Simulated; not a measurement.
# SnO2 (P4_2/mnm): F_i (void), q = −1, part 2 of 2

How does the lattice of SnO2 (P4_2/mnm) respond to F_i (void) at charge −1, and which states lie at the filling edge? The model is a cell of 72 host atoms with 1 F put in.

Plane-wave PAW DFT, r2SCAN; relaxation and single points of a defect supercell at fixed charge in a uniform background.

So far: Set-up; Geometry, r2SCAN.

## Step 3: Levels and charges at this geometry

Level of this step: plane-wave PAW DFT, r2SCAN; single point of a charged defect supercell on the structure relaxed with r2SCAN; PAW set soft_1.

The relaxed structure is kept and the sampling changed to a 2×2×2 shifted mesh. This run also reports how far each state near the gap is spread.

The sampling is now a 2×2×2 shifted mesh.

qm1.point/input.yaml

```yaml
crystal:
  checkpoint: "../qm1.relax.run"
  host: checkpoint
total_charge: -1
basis:
  ecutwfc: 500
  xc_grid: 2
hamiltonian:
  xc: r2scan
  pseudopotentials: { kind: paw, paw: { folder: soft_1 } }
kpoints:
  mp_grid: { grid: [2, 2, 2], shift: [0.5, 0.5, 0.5] }
scf:
  occupations: { method: fermi_dirac, width: 0.01 }
  max_iter: 60
output:
  forces: true
  eigenvalues: true
  charged_corrections:
    epsilon: [4.6, 4.6, 4.91]
    static_epsilon: [13.48, 13.48, 10.42]
    defect_position: [0.0, 0.25, 0.75]
  eigenstates: { localisation: true }
  populations: true
  band_densities: [{ bands: [v1, v1] }, { bands: [c1, c1] }]
  write_density: true
  write_potential: true
  volumetric_format: npy
checkpoint:
  read: "../qm1.relax.run"
  write: "../qm1.point.run"
  compress: false
  write_wavefunctions: false
  write_every: 100000
```

Run with:

```sh
$ dft run input.yaml --threads 4 --pin off --max-ram 15073MiB --backend cpu --events-out ev --progress --plain --runs-dir out
```

Numbers of over 12 decimals in the logs are rounded to 6 here.

What it wrote:

```text
[...]
crystal.checkpoint: the structure is that of <dir>, a `relax` run, at its step 9: its result, under r2scan at a charge of -1 e; 73 atoms read, 0 with a starting moment; crystal.structure_sha256 for this input is
[...]
Crystal: 73 atoms, lattice volume = 869.415 Å³
Basis set: ecut = 500 eV, 22119 PW (Γ), exchange–correlation on 144×144×144 points (8 copies of the dense FFT grid, shifted against one another)
Bands: 389, of which v1, the nominal top of the filled ones, is band 316 counted from 1 (315 counted from 0)
Symmetry: 1 space group operations
[...]
k-points: 4 of 8 (time reversal used)
[...]
SCF iter   4: F=-173026.697976 eV  HF=-173026.697976 eV  |F-HF|=4.07e-8  |Δ(HF+E_count)|=   2.94e-6  Δρ=4.16e-6  dr2=8.97e-8  dr2_τ=9.31e-9  ethr=1.58e-11  ⟨swp⟩=12.2  Hψ=12631  notcnv=0
SCF 1 converged in 4 iterations: F = -173026.697976 eV  dr2 = 8.97e-8
[...]
SCF converged after 4 iterations
Free energy (F): -173026.697976 eV
[...]
Internal energy: -173026.697976 eV  (E = F + TS)
E sigma→0 (E₀):  -173026.697976 eV
Fermi energy:    10.485291 eV
[...]
--- Forces (eV/Å), atoms counted from 1 ---
  atom   1  Sn    -0.00190982    -0.00346683    -0.00069827
  atom   2  Sn     0.00010342     0.00342575    -0.00271985
  [... 10 atoms left out ...]
  atom  13  Sn     0.01590381     0.00192442     0.00246470
  atom  14  Sn    -0.00002847    -0.00794586    -0.00758406
  atom  15  O      0.00482939    -0.00575204     0.00085727
  [... 1 atom left out ...]
  atom  17  O      0.00160936     0.01170579    -0.00474720
  [... 14 atoms left out ...]
  atom  32  Sn    -0.00409762     0.00010339     0.00033012
  [... 13 atoms left out ...]
  atom  46  O     -0.00334130     0.00312313    -0.00078140
  [... 2 atoms left out ...]
  atom  49  Sn    -0.00229308    -0.00134747    -0.00232759
  [... 2 atoms left out ...]
  atom  52  O      0.00000989     0.00376863     0.01011408
  [... 1 atom left out ...]
  atom  54  O     -0.00095905    -0.00209575     0.00124200
  [... 18 atoms left out ...]
  atom  73  F     -0.01026350     0.00500598    -0.00336027
  max |Σ_I F_I| component: 2.78e-3 eV/Å
[...]
F Makov-Payne    = n/a  (the rows are of the electrons' constant alone; dft place-levels tells what screens the charge)
[...]
--- Band table (eV) ---
[...]
[... further k-points left out ...]
--- Löwdin populations: 73 sites ---
  site symbol       q [e]
     0     Sn     12.1558
     1     Sn     12.1602
  [... 10 atoms left out ...]
    12     Sn     12.1592
    13     Sn     12.1635
    14      O      6.8428
  [... 1 atom left out ...]
    16      O      6.8429
  [... 14 atoms left out ...]
    31     Sn     12.1620
  [... 13 atoms left out ...]
    45      O      6.8611
  [... 2 atoms left out ...]
    48     Sn     12.1639
  [... 2 atoms left out ...]
    51      O      6.8399
  [... 1 atom left out ...]
    53      O      6.8456
  [... 18 atoms left out ...]
    72      F      7.5660
  spilling = 0.005061 (of n_electrons = 632.000000)
--- Band densities, each state counted as filled ---
  window                                       electrons  max residual (eV)  cut levels
  bands: [v1, v1]                               2.000000             3.5e-9           0
  bands: [c1, c1]                               2.000000             2.1e-4           0
```

Elapsed: 2.3 min, on 4 threads of Intel Xeon Platinum 8259CL at 2.50GHz (Skylake/Cascade Lake), shared host; peak memory 7.3 GiB.

Under r2SCAN at a 2×2×2 shifted mesh the largest force component on this structure is 0.02 eV/Å.

States next to the filling edge at the first k-point, on the run's own zero (eigenstates.tsv). The participation number counts the atoms that a state is spread over, of 73; bands count from 0.

| spin | band | energy (eV) | occupation | participation | largest share on | share |
| --- | --- | --- | --- | --- | --- | --- |
| both | 310 | 8.549 | 2.00 | 29.1 | O59 | 0.08 |
| both | 311 | 8.618 | 2.00 | 25.4 | O72 | 0.10 |
| both | 312 | 8.675 | 2.00 | 18.6 | O54 | 0.15 |
| both | 313 | 8.842 | 2.00 | 34.5 | O54 | 0.08 |
| both | 314 | 8.992 | 2.00 | 8.0 | O52 | 0.21 |
| both | 315 | 9.084 | 2.00 | 4.9 | O17 | 0.39 |
| both | 316 | 11.889 | 0.00 | 70.3 | Sn31 | 0.02 |
| both | 317 | 13.390 | 0.00 | 48.2 | Sn32 | 0.04 |
| both | 318 | 13.407 | 0.00 | 47.8 | Sn14 | 0.04 |
| both | 319 | 13.619 | 0.00 | 70.1 | Sn49 | 0.02 |
| both | 320 | 14.109 | 0.00 | 60.9 | Sn13 | 0.03 |

Under r2SCAN at the first k-point of a 2×2×2 shifted mesh, the highest filled state is spread over 5 of 73 atoms, and the lowest empty one, 2.81 eV above it, is spread over 70 of 73 atoms.

Valence electrons by atom (Löwdin), nearest atoms first, with the excess over far atoms of the same element, which can also hold differences between inequivalent host sites (the log counts sites from 0):

| atom | distance from the centre (Å) | electrons | excess |
| --- | --- | --- | --- |
| F73 | 0.21 | 7.566 | - |
| O54 | 2.18 | 6.846 | -0.022 |
| O15 | 2.28 | 6.843 | -0.025 |
| O52 | 2.36 | 6.840 | -0.028 |
| Sn13 | 2.38 | 12.159 | 0.006 |
| Sn14 | 2.40 | 12.163 | 0.010 |
| O17 | 2.44 | 6.843 | -0.025 |
| Sn49 | 2.48 | 12.164 | 0.010 |

Smooth density of the highest filled band in the ac plane at fractional y = 0.250, through the centre, with atoms of Sn and F within 0.45 Å of it.

Values in Å⁻³, 13 rows by 16 columns, each cell a mean:
```
0.00 0.00 0.00 0.00 0.00 0.00 0.00 0.00 0.00 0.00 0.00 0.00 0.00 0.00 0.00 0.00
0.01 0.00 0.00 0.00 0.00 0.00 0.00 0.00 0.00 0.00 0.00 0.00 0.00 0.00 0.00 0.01
0.21 0.05 0.00 0.00 0.00 0.00 0.00 0.00 0.00 0.00 0.00 0.00 0.00 0.00 0.01 0.21
0.30 0.12 0.00 0.01 0.00 0.00 0.00 0.00 0.00 0.00 0.00 0.00 0.00 0.00 0.00 0.10
0.01 0.00 0.01 0.01 0.00 0.00 0.00 0.00 0.00 0.00 0.00 0.00 0.00 0.00 0.00 0.00
0.00 0.00 0.00 0.00 0.00 0.00 0.00 0.00 0.00 0.00 0.00 0.00 0.00 0.00 0.00 0.00
0.00 0.00 0.00 0.00 0.00 0.00 0.00 0.00 0.00 0.00 0.00 0.00 0.00 0.00 0.00 0.00
0.00 0.00 0.00 0.00 0.00 0.00 0.00 0.00 0.00 0.00 0.00 0.00 0.00 0.00 0.00 0.00
0.00 0.00 0.00 0.00 0.00 0.00 0.00 0.00 0.00 0.00 0.00 0.00 0.00 0.00 0.00 0.00
0.00 0.00 0.00 0.00 0.00 0.00 0.00 0.00 0.00 0.00 0.00 0.00 0.00 0.00 0.00 0.00
0.00 0.00 0.00 0.00 0.00 0.00 0.00 0.00 0.00 0.00 0.00 0.00 0.00 0.00 0.00 0.00
0.00 0.00 0.00 0.00 0.00 0.00 0.00 0.00 0.00 0.00 0.00 0.00 0.00 0.00 0.00 0.00
0.00 0.00 0.00 0.00 0.00 0.00 0.00 0.00 0.00 0.00 0.00 0.00 0.00 0.00 0.00 0.00
```
Columns run along a (9.5 Å), rows up along c (9.6 Å). Atoms in or near the plane, at fractional coordinates: Sn at (0.25, 0.16), Sn at (0.25, 0.50), Sn at (0.24, 0.83), Sn at (0.75, 0.16), Sn at (0.75, 0.50), Sn at (0.75, 0.83), F at (0.01, 0.76).

Smooth density of the lowest empty band in the ac plane at fractional y = 0.250, through the centre, with atoms of Sn and F within 0.45 Å of it.

Ten even steps from '_' (-3.44 × 1e-3 Å⁻³) to '@' (7.32 × 1e-3 Å⁻³), each cell a mean:
```
----------======----------------------======----------
--------==**####**==--------------==++##%%##++==------
------++##%%##%%@@##==----------==**%%######%%**==----
------++%%==__::%%%%++==--------==##%%--__::%%%%++----
++==--++##++..--%%%%++==--------==##%%++::==%%##++----
@@@@====**%%##%%%%**==------------++##%%%%%%%%++==--++
****----==******++------------------==++****==------==
----------======------------------------====----------
----------======----------------------======----------
------====******++==--------------==++######++==------
------++**##****####++==--------==**%%##**##%%**==----
----==++%%**::..==%%**==--------++##%%::__--%%##==----
----==++##**--::++%%**==--------++##%%==::++%%##==----
------==++########**==----------==++##%%%%%%##++==----
----------++****++==----------------==++**++==--------
------------====------------------------==------------
------------======--------------------======----------
--------==**####**==--------------==++**####++==------
------++##%%####%%##++----------==**%%##**##%%**==----
----==**%%**....**%%**==--------==##%%--__::%%##++----
----==++%%**::::**%%++==--------==##%%++::==%%##++----
------==**##%%%%##**==------------++##%%%%%%##++==----
--------==++****++------------------==++**++==--------
------------====------------------------==------------
```
Columns run along a (9.5 Å), rows up along c (9.6 Å). Atoms in or near the plane, at fractional coordinates: Sn at (0.25, 0.16), Sn at (0.25, 0.50), Sn at (0.24, 0.83), Sn at (0.75, 0.16), Sn at (0.75, 0.50), Sn at (0.75, 0.83), F at (0.01, 0.76).

Electrostatic potential energy in the ac plane at fractional y = 0.250, through the centre, with atoms of Sn and F within 0.45 Å of it. With pseudopotentials it is smooth inside the atoms' cores, unlike the true potential.

Ten even steps from '_' (-21 eV) to '@' (16 eV), each cell a mean:
```
@@@@@@@@%%%%##%%%%@@@@@@@@@@@@@@@@@@%%######%%@@@@@@@@
@@@@@@%%##++--==**%%@@@@@@@@@@@@@@%%**==::--**%%@@@@@@
@@@@@@##--..::....**%%@@@@@@@@@@%%##::..--::..**%%@@@@
%%@@%%**__++@@%%..==%%@@@@@@@@@@%%++__**@@%%..==%%@@@@
..::##**..++@@##..==%%@@@@@@@@@@%%**__++@@**__++%%%%==
____==##==..::..::**%%@@@@@@@@@@@@##==......--##%%##__
__..**%%##++====**%%@@@@@@@@@@@@@@%%##**++++##%%@@%%::
##%%@@@@%%%%##%%%%@@@@@@@@@@@@@@@@@@%%%%%%%%%%@@@@@@@@
@@@@@@@@%%%%####%%%%@@@@@@@@@@@@@@@@%%######%%@@@@@@@@
@@@@@@%%##++----==##%%@@@@@@@@@@@@%%**--::--**%%@@@@@@
@@@@@@%%++..::--..==##@@@@@@@@@@%%**..::==::::**%%@@@@
@@@@@@##--::%%@@++..**%%@@@@@@@@%%==..%%@@##__++%%@@@@
@@@@@@##--..##%%--..##%%@@@@@@@@%%++__**%%++__**%%@@@@
@@@@@@%%**::......++%%@@@@@@@@@@%%##--......==##@@@@@@
@@@@@@@@%%**++==**##@@@@@@@@@@@@@@%%##++++**##%%@@@@@@
@@@@@@@@@@%%%%%%%%%%@@@@@@@@@@@@@@@@%%%%%%%%%%@@@@@@@@
@@@@@@@@%%%%####%%%%@@@@@@@@@@@@@@@@%%######%%@@@@@@@@
@@@@@@%%##++----++##%%@@@@@@@@@@@@%%**--::--**%%@@@@@@
@@@@@@%%==..----..==%%@@@@@@@@@@%%##::::==::..**%%@@@@
@@@@%%##::--@@@@--::##%%@@@@@@@@%%++__##@@%%__==%%@@@@
@@@@@@##::::%%%%::::##@@@@@@@@@@%%**__++%%**__++%%@@@@
@@@@@@%%++........++%%@@@@@@@@@@@@##--......--##%%@@@@
@@@@@@@@%%**++++**%%@@@@@@@@@@@@@@%%##**++**##%%@@@@@@
@@@@@@@@%%%%%%%%%%@@@@@@@@@@@@@@@@@@%%%%%%%%%%@@@@@@@@
```
Columns run along a (9.5 Å; values clipped at the 3rd and 97th percentile), rows up along c (9.6 Å). Atoms in or near the plane, at fractional coordinates: Sn at (0.25, 0.16), Sn at (0.25, 0.50), Sn at (0.24, 0.83), Sn at (0.75, 0.16), Sn at (0.75, 0.50), Sn at (0.75, 0.83), F at (0.01, 0.76).

From the caveats of place-levels on the r2SCAN run of this state at a 2×2×2 shifted mesh, each cut to its opening words:

- charge −1: it parts from the run at its places by a charge that spreads by about 2.7 Å along one vector (1.6 Å or more is wide), by its potential at epsilon [4.6, 4.6, [...]
- charge −1: its displacements don't fall off away from the defect: farther atoms stand 0.041 Å off the host's places

## Step 4: Summary of results

```yaml
charge: −1
total_moment: none, the run has no spin polarisation
energy_gained_in_the_first_finished_relaxation_of_this_state_as_set_up: 6.83 eV, from the start as set up
largest_displacement_from_the_places_given_at_the_start: 0.55 Å
neighbours_of_f73: Sn 2.24, O 2.28, Sn 2.28, O 2.31, O 2.32, O 2.39 Å
highest_filled_state_at_the_first_k_point: spread over 5 of 73 atoms
lowest_empty_state_at_the_first_k_point: 2.81 eV above it, spread over 70 of 73 atoms
```

In words: At charge −1 the cell relaxes by 6.83 eV from its start (a figure that depends in part on that start) in its first finished relaxation; after the last one (r2SCAN) atoms stand up to 0.55 Å from the places given at the start; at the first k-point the highest filled state is spread over 5 of 73 atoms and the lowest empty one lies 2.81 eV above it. place-levels (r2SCAN) holds charge −1 at 0 μB, and puts (0/−1) at 0.74 eV above the valence top, with a gap of 1.80 eV. The energy fell by 6.826 eV from the randomly displaced start; against the sites as typed, O17 ends farthest off, by 0.55 Å, once the mean shift is taken out. Against a neutral run at the same places, place-levels reads the difference in charge as wide (2.70 Å where it is widest against the cell, wide from 1.65 Å); the carrier so read can be that of either run. Limits: r2SCAN makes the gap too small and tends to spread out bound carriers; spin–orbit coupling, which can matter with heavy atoms, is left out.

[Logs are printed without paths, hosts, clocks, repeated set-up lines and the standing remarks that a program may print on its own settings, such as how far it seeks lower states.]

[Hosts, paths, dates, database ids (printed as entryN), source tags and the programs' standing remarks are cut or masked in the printed files.]

[A defect's name tells the site on which it was built; relaxed atoms can leave that site.]

[For some hosts the program warned that the k-mesh of the response run may be too coarse for force constants and the static dielectric constant; such warnings are not shown here.]
